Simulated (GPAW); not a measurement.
**A GW chain in GPAW: Bi2Te3 (Tellurobismuthite)**

How does a plane-wave GW calculation on Bi2Te3 (Tellurobismuthite) run from the first input to the gap?

Method: LDA and many-body steps on it, plane waves, in GPAW 26.7.0.

**Experimental background.**

- Gap 145 meV: indirect bulk gap, separation between bulk valence band and bulk conduction band from ARPES; ARPES (He I, 21.2 eV); 300 K; film (10 quintuple layer MBE film, air-exposed for 5 min so that the conduction band is occupied) on BaF2 (111) (“Intrinsic conduction through topological surface states of insulating Bi2Te3 epitaxial thin films”, 2014, arxiv:1410.1356).

- Gap 170 meV: fundamental gap, upper end of quoted experimental range; earlier experiments; bulk crystal (quoted in “Bulk Band Structure of Bi2Te3”, 2014, arxiv:1403.3050).

- Gap 175 ± 10 meV: direct gap in the mirror planes; Landau level spectroscopy, quoted from earlier work; film (quoted in “Electronic band structure of Sb2Te3”, 2023, arxiv:2312.07402).

- Gap 130 meV: fundamental gap, lower end of quoted experimental range; earlier experiments; bulk crystal (quoted in “Bulk Band Structure of Bi2Te3”, 2014, arxiv:1403.3050).

- Gap 0.14 eV: indirect optical gap from Tauc plot; FTIR optical absorption; 300 K; ceramic (individual Bi2Te3) (“Metavalently bonded tellurides: the essence of improved thermoelectric performance in elemental Te”, 2024, pmc:11014947).

This is a selection; 1 further report is not listed.

## Step 1: Starting point

It takes space group R-3m (No. 166, trigonal). The conventional cell has a = 4.386 Å, b = 4.386 Å, c = 30.497 Å, α = 90.00°, β = 90.00°, γ = 120.00°. Bi has 6 Te at 3.07 to 3.25 Å nearest. Nearest to Te lie 6 Bi at 3.25 Å. Nearest to Te lie 3 Bi at 3.07 Å. Farther neighbours and most contacts between anions are not listed.

Structure file:

```
Bi Te
1.0
     2.19300    1.26613   10.16567
    -2.19300    1.26613   10.16567
     0.00000   -2.53226   10.16567
Bi Te
2 3
Direct
  0.40000 0.40000 0.40000
  0.60000 0.60000 0.60000
  0.00000 0.00000 0.00000
  0.20950 0.20950 0.20950
  0.79050 0.79050 0.79050
```

The cell and positions come from the Crystallography Open Database and are kept as given unless a step says otherwise. Spin-orbit coupling is left out unless a step names it.

## Step 2: Ground state

This step: GPAW 26.7.0; DFT, LDA, plane waves, PAW.

The ground-state density comes first.

run.py reads:

```python
import json
import numpy as np
from gpaw.mpi import world
from ase import Atoms
from gpaw import GPAW, PW, FermiDirac

atoms = Atoms(['Bi', 'Bi', 'Te', 'Te', 'Te'],
    cell=[[2.1930000000, 1.2661291403, 10.1656666667],
      [-2.1930000000, 1.2661291403, 10.1656666667],
      [0.0000000000, -2.5322582807, 10.1656666667]],
    scaled_positions=[[0.4000000000, 0.4000000000, 0.4000000000],
      [0.6000000000, 0.6000000000, 0.6000000000],
      [0.0000000000, 0.0000000000, 0.0000000000],
      [0.2095000000, 0.2095000000, 0.2095000000],
      [0.7905000000, 0.7905000000, 0.7905000000]],
    pbc=(True, True, True))
calc = GPAW(mode=PW(450),
    xc='LDA',
    kpts={'size': (6, 6, 6), 'gamma': True},
    occupations=FermiDirac(0.001),
    nbands=-8,
    convergence={'density': 1e-6, 'bands': -3},
    maxiter=100,
    txt='gs.txt')
atoms.calc = calc
res = {'energy': atoms.get_potential_energy()}
kpts = calc.get_ibz_k_points()
res['kpts'] = kpts
res['eigenvalues'] = [calc.get_eigenvalues(kpt=k) for k in range(len(kpts))]
res['n_electrons'] = calc.get_number_of_electrons()
calc.write('gs.gpw')

if world.rank == 0:
    with open('result.json', 'w') as f:
        json.dump(res, f, default=lambda x: x.tolist())
```

Launch:

```sh
mpirun -n 8 gpaw python run.py
```

Numbers of over 12 decimals in the logs are rounded to 6 here.

What it wrote:

```text
__  _  _
 | _ |_)|_||  |
 |__||  | ||/\| - 26.7.0

Input parameters:
  mode=PW(ecut=450.000000),
  convergence={'density': 1e-06, 'bands': -3},
  kpts=MonkhorstPack(size=(6, 6, 6), gamma=True),
  maxiter=100,
  nbands=-8,
  occupations=Occupations(name='fermi-dirac', width=0.001, fixmagmom=False),
  xc=XC(name='LDA')
  [... matrices ...]
Diagonalizing LCAO Hamiltonian
Converting LCAO to pw mode

       Te

       Bi

       Bi

       Te

       Te

Atoms  # Å, Bohr magnetons
|   | symbol |        x |         y |         z |    initial magnetic moments |
| 0 |     Bi | 0.000000 | -0.000000 | 12.198800 | ( 0.0000,  0.0000,  0.0000) |
| 1 |     Bi | 0.000000 | -0.000000 | 18.298200 | ( 0.0000,  0.0000,  0.0000) |
| 2 |     Te | 0.000000 |  0.000000 |  0.000000 | ( 0.0000,  0.0000,  0.0000) |
| 3 |     Te | 0.000000 | -0.000000 |  6.389122 | ( 0.0000,  0.0000,  0.0000) |
| 4 |     Te | 0.000000 | -0.000000 | 24.107879 | ( 0.0000,  0.0000,  0.0000) |

Unit cell  # Å
| periodic |         x |         y |         z |   lengths |    angles |
|      yes |  2.193000 |  1.266129 | 10.165667 | 10.476312 | 24.166112 |
|      yes | -2.193000 |  1.266129 | 10.165667 | 10.476312 | 24.166112 |
|      yes |  0.000000 | -2.532258 | 10.165667 | 10.476312 | 24.166112 |

Number of symmetries: 12
Symmetry operations  # r_c * U_cc + t_c -> r_c
|    | kind |            matrix            |
|  0 |  E   |  1, 0, 0,  0, 1, 0,  0, 0, 1 |
|  1 |  σ   |  1, 0, 0,  0, 0, 1,  0, 1, 0 |
|  2 |  σ   |  0, 1, 0,  1, 0, 0,  0, 0, 1 |
|  3 |  C3  |  0, 1, 0,  0, 0, 1,  1, 0, 0 |
|  4 |  C3  |  0, 0, 1,  1, 0, 0,  0, 1, 0 |
|  5 |  σ   |  0, 0, 1,  0, 1, 0,  1, 0, 0 |
|  6 |  C2  |  0, 0,-1,  0,-1, 0, -1, 0, 0 |
|  7 |  S6  |  0, 0,-1, -1, 0, 0,  0,-1, 0 |
|  8 |  S6  |  0,-1, 0,  0, 0,-1, -1, 0, 0 |
|  9 |  C2  |  0,-1, 0, -1, 0, 0,  0, 0,-1 |
| 10 |  C2  | -1, 0, 0,  0, 0,-1,  0,-1, 0 |
| 11 |  i   | -1, 0, 0,  0,-1, 0,  0, 0,-1 |

BZ-sampling:
  Number of BZ points: 216
  Number of IBZ points: 32

  Monkhorst-Pack size: [6, 6, 6]
  Monkhorst-Pack shift: [0.083333, 0.083333, 0.083333]

K-points  # in reciprocal-cell coordinates
|     |                                coordinates |     weight |
|   0 | (  0.00000000,   0.00000000,   0.00000000) | 0.00462963 |
|   1 | (  0.16666667,   0.00000000,  -0.16666667) | 0.02777778 |
|   2 | (  0.16666667,   0.00000000,   0.00000000) | 0.02777778 |
|   3 | (  0.16666667,   0.16666667,  -0.16666667) | 0.02777778 |
|   4 | (  0.16666667,   0.16666667,   0.00000000) | 0.02777778 |
|   5 | (  0.16666667,   0.16666667,   0.16666667) | 0.00925926 |
|   6 | (  0.33333333,  -0.16666667,  -0.16666667) | 0.02777778 |
|   7 | (  0.33333333,   0.00000000,  -0.33333333) | 0.02777778 |
|   8 | (  0.33333333,   0.00000000,  -0.16666667) | 0.05555556 |
|   9 | (  0.33333333,   0.00000000,   0.00000000) | 0.02777778 |
| ... |                                            |            |
|  31 | (  0.50000000,   0.50000000,   0.50000000) | 0.00462963 |

Plane wave coefficients: 3698
Cutoff: 450.000000 eV

Spin-components: 1 (collinear spins)
Bands:           32
Projectors:      27
Spin-degeneracy: 2
Datatype:        complex128

  Storage: CPU
  Wave functions: 60_243_968 bytes (7_530_496 per core)
  Projectors: 47_065_600 bytes (5_883_200 per core)
  [... matrices ...]
Parallelization:
  kpt:    8
  domain: 1
  band:   1

Density:
  Valence electrons: 48.0
  Components: 1
  Grid points: [54 54 54]
  Charge: 0.0  # |e|

Potential:
  Grid points: [54 54 54]

species:
  Bi:
    name:    Bismuth
    Z:       83.0
    valence: 15
    core:    68
    charge:  0.0  # [|e|]
    compensation charges:
      type: gauss
      rc: 0.38  # [Å]
      lmax: 2
    cutoffs:
      filter: 2.23  # [Å]
      core: 2.33  # [Å]
    projectors
    | kind |    occ | energy [eV] | rcut [Å] |
    |   6s |  2.000 |     -14.665 |    1.286 |
    |   6p |  3.000 |      -4.777 |    1.275 |
    |   5d | 10.000 |     -27.225 |    1.349 |
    |    s |        |      12.546 |    1.286 |
    |    p |        |      22.434 |    1.275 |
    |    d |        |      -0.013 |    1.349 |

    Using partial waves for Bi as LCAO basis

  Te:
    name:    Tellurium
    Z:       52.0
    valence: 6
    core:    46
    charge:  0.0  # [|e|]
    compensation charges:
      type: gauss
      rc: 0.36  # [Å]
      lmax: 2
    cutoffs:
      filter: 2.09  # [Å]
      core: 3.17  # [Å]
    projectors
    | kind |    occ | energy [eV] | rcut [Å] |
    |   5s |  2.000 |     -15.337 |    1.180 |
    |   5p |  4.000 |      -6.113 |    1.196 |
    |    s |        |      11.875 |    1.180 |
    |    p |        |      21.098 |    1.196 |
    |    d |        |       0.000 |    1.238 |

    Using partial waves for Te as LCAO basis

Reference energy: -1722989.183779  # eV

eigensolver:
  PPCG
  Converge bands: -3
  niter=2

density mixing:
  MSR1-Mixer
  Pratt-step length: 0.05
  Maximum mixing coefficient: 0.75
  Old densities: 10
  SVD Regularization: 0.005
  Good broyden scale: 1.0
  Trust region scale: 1.0
  Backstep threshold: 4.0
  History deletion threshold: 6.0
  Fourier metric: weight=20.0, sigma=0.015

occupation numbers:
  Fermi-Dirac:
    width: 0.0010  # eV

poisson solver:
  ecut: 3600.000000  # eV

xc functional:
  name: None

Initialization done in: 3.445 s

convergence criteria:
- Maximum integral of absolute [dens]ity change: 1e-06 electrons / valence electron
- Maximum [total energy] change in last 3 cyles: 0.0005 eV / valence electron
- Maximum integral of absolute [eigenst]ate change: 4e-08 eV^2 / valence electron
maximum number of iterations: 100

SCF iterations
|iter     |     time |      energy | eigst |  dens |
|iter:   1|  |  -23.669784 | -0.07 |       |
|iter:   2|  |  -23.608874 | -1.60 | -1.35 |
|iter:   3|  |  -23.553302 | -2.15 | -1.40 |
|iter:   4|  |  -23.433677 | -2.26 | -1.60 |
|iter:   5|  |  -23.427797 | -3.40 | -1.96 |
|iter:   6|  |  -23.426408c| -4.02 | -2.31 |
|iter:   7|  |  -23.426496c| -5.25 | -3.21 |
|iter:   8|  |  -23.426527c| -5.80 | -3.67 |
|iter:   9|  |  -23.426528c| -6.92 | -4.60 |
|iter:  10|  |  -23.426529c| -7.91c| -4.83 |
|iter:  11|  |  -23.426529c| -8.53c| -5.40 |
|iter:  12|  |  -23.426529c| -9.05c| -6.20c|

Converged in 12 steps
SCF loop duration: 24.045 s (2.004 s/step)
Energy contributions relative to reference atoms: (reference = -1722989.183779)
  [... matrices ...]
Energy contributions:
  Kinetic:          50.267141
  Coulomb:         -49.194092
  Zero:             -2.435295
  External:          0.000000
  Xc:              -22.064283
  Entropy:          -0.000000
  Spinorbit:         0.000000
  ----------------------------
  Free energy:     -23.426529
  Extrapolated:    -23.426529

dipole moment: (0.000000, 0.000000, -130.901659)  # |e|*Ang

Fermi level: 5.775
Eigenvalues  # (at kpt = [0.000, 0.000, 0.000])
| band index |      eig [eV] | occ [0-2] |
|          0 |       -17.593 |     2.000 |
|        ... |               |           |
|         16 |         3.559 |     2.000 |
|         17 |         3.919 |     2.000 |
|         18 |         3.919 |     2.000 |
|         19 |         3.947 |     2.000 |
|         20 |         3.947 |     2.000 |
|         21 |         4.805 |     2.000 |
|         22 |         4.805 |     2.000 |
|         23 |         5.661 |     2.000 |
|         24 |         5.844 |     0.000 |
|         25 |         6.267 |     0.000 |
|         26 |         6.267 |     0.000 |
|         27 |         7.566 |     0.000 |
|         28 |         7.715 |     0.000 |
|         29 |         7.715 |     0.000 |
|         30 |        10.489 |     0.000 |
|         31 |        10.965 |     0.000 |

Gap: 0.182 eV
Transition (v -> c):
  (s=0, k=0, n=23, [0.00, 0.00, 0.00]) -> (s=0, k=0, n=24, [0.00, 0.00, 0.00])
No difference between direct/indirect transitions
# Writing to gs.gpw (mode='')
  [... matrices ...]
```

Wall time 29 s (8 MPI ranks of Intel Xeon Platinum 8488C (Sapphire Rapids), shared host); peak memory 2.8 GiB.

Numbers from this step:

```yaml
total_energy: -23.43 eV
gap: 0.1822 eV
k_of_the_valence_top: 0, 0, 0
k_of_the_conduction_bottom: 0, 0, 0
least_direct_gap: 0.1822 eV
```

The gap is direct, at Γ.

## Step 3: Empty states on the mesh, 4×4×4 mesh, 211 bands

The sums over transitions need many empty states on a uniform mesh; this step solves for them.

run.py reads:

```python
import json
import numpy as np
from gpaw.mpi import world
from gpaw import GPAW

calc = GPAW('gs.gpw').fixed_density(kpts={'size': (4, 4, 4), 'gamma': True},
    nbands=246,
    convergence={'bands': 211},
    txt='nscf.txt')
calc.write('full.gpw', mode='all')
res = {}
kpts = calc.get_ibz_k_points()
res['kpts'] = kpts
res['eigenvalues'] = [calc.get_eigenvalues(kpt=k) for k in range(len(kpts))]
res['n_electrons'] = calc.get_number_of_electrons()

if world.rank == 0:
    with open('result.json', 'w') as f:
        json.dump(res, f, default=lambda x: x.tolist())
```

Launch:

```sh
mpirun -n 8 gpaw python run.py
```

What it wrote:

```text
Diagonalizing LCAO Hamiltonian
Converting LCAO to pw mode
convergence criteria:
- Maximum integral of absolute [eigenst]ate change: 4e-08 eV^2 / valence electron
maximum number of iterations: 100

SCF iterations
|iter     |     time |      energy | eigst |  dens |
|iter:   1|  |             | +4.06 |       |
|iter:   2|  |             | +2.91 |       |
|iter:   3|  |             | +1.83 |       |
[...]
|iter:  15|  |             | -6.84 |       |
|iter:  16|  |             | -7.39 |       |
|iter:  17|  |             | -7.61c|       |
SCF steps: 17
  __  _  _
 | _ |_)|_||  |
 |__||  | ||/\| - 26.7.0

Input parameters:
  mode=PW(ecut=450.000000),
  convergence={'bands': 211},
  gpts=array([54, 54, 54]),
  kpts=MonkhorstPack(size=(4, 4, 4), gamma=True),
  maxiter=100,
  nbands=246,
  occupations=Occupations(name='fermi-dirac', width=0.001, fixmagmom=False),
  parallel={},
  xc=XC(name='LDA')
# Writing to full.gpw (mode='all')
  [... matrices ...]

timing:  # [seconds]
  Total: 0.093  # ━━━━━━━━━━━━━━━━━━━━━━━━━━━━━━━━━━━━━━━━━━━━━━━━━━━━━━━━━━━
```

Wall time 2.1 min (8 MPI ranks); peak memory 3.6 GiB.

Numbers from this step:

* gap: 0.1822 eV
* k of the valence top: 0, 0, 0
* k of the conduction bottom: 0, 0, 0
* least direct gap: 0.1822 eV
* k points computed: 13
* lowest point of the top converged band, above the valence top: 53.0416 eV

On this mesh the gap is 0.182 eV.

(Continued in part 2 of 2.)

[Paths, hosts, dates, memory and timing lines, banners, echoed tables and standing remarks are left out of the program output.]

[Logs are printed without paths, hosts, clocks, repeated set-up lines and the standing remarks that a program may print on its own settings, such as how far it seeks lower states.]

[Runs of the session that timed out or met a known fault of the program may be left out.]

[Hosts, paths, dates, database ids (printed as entryN), source tags and the programs' standing remarks are cut or masked in the printed files.]
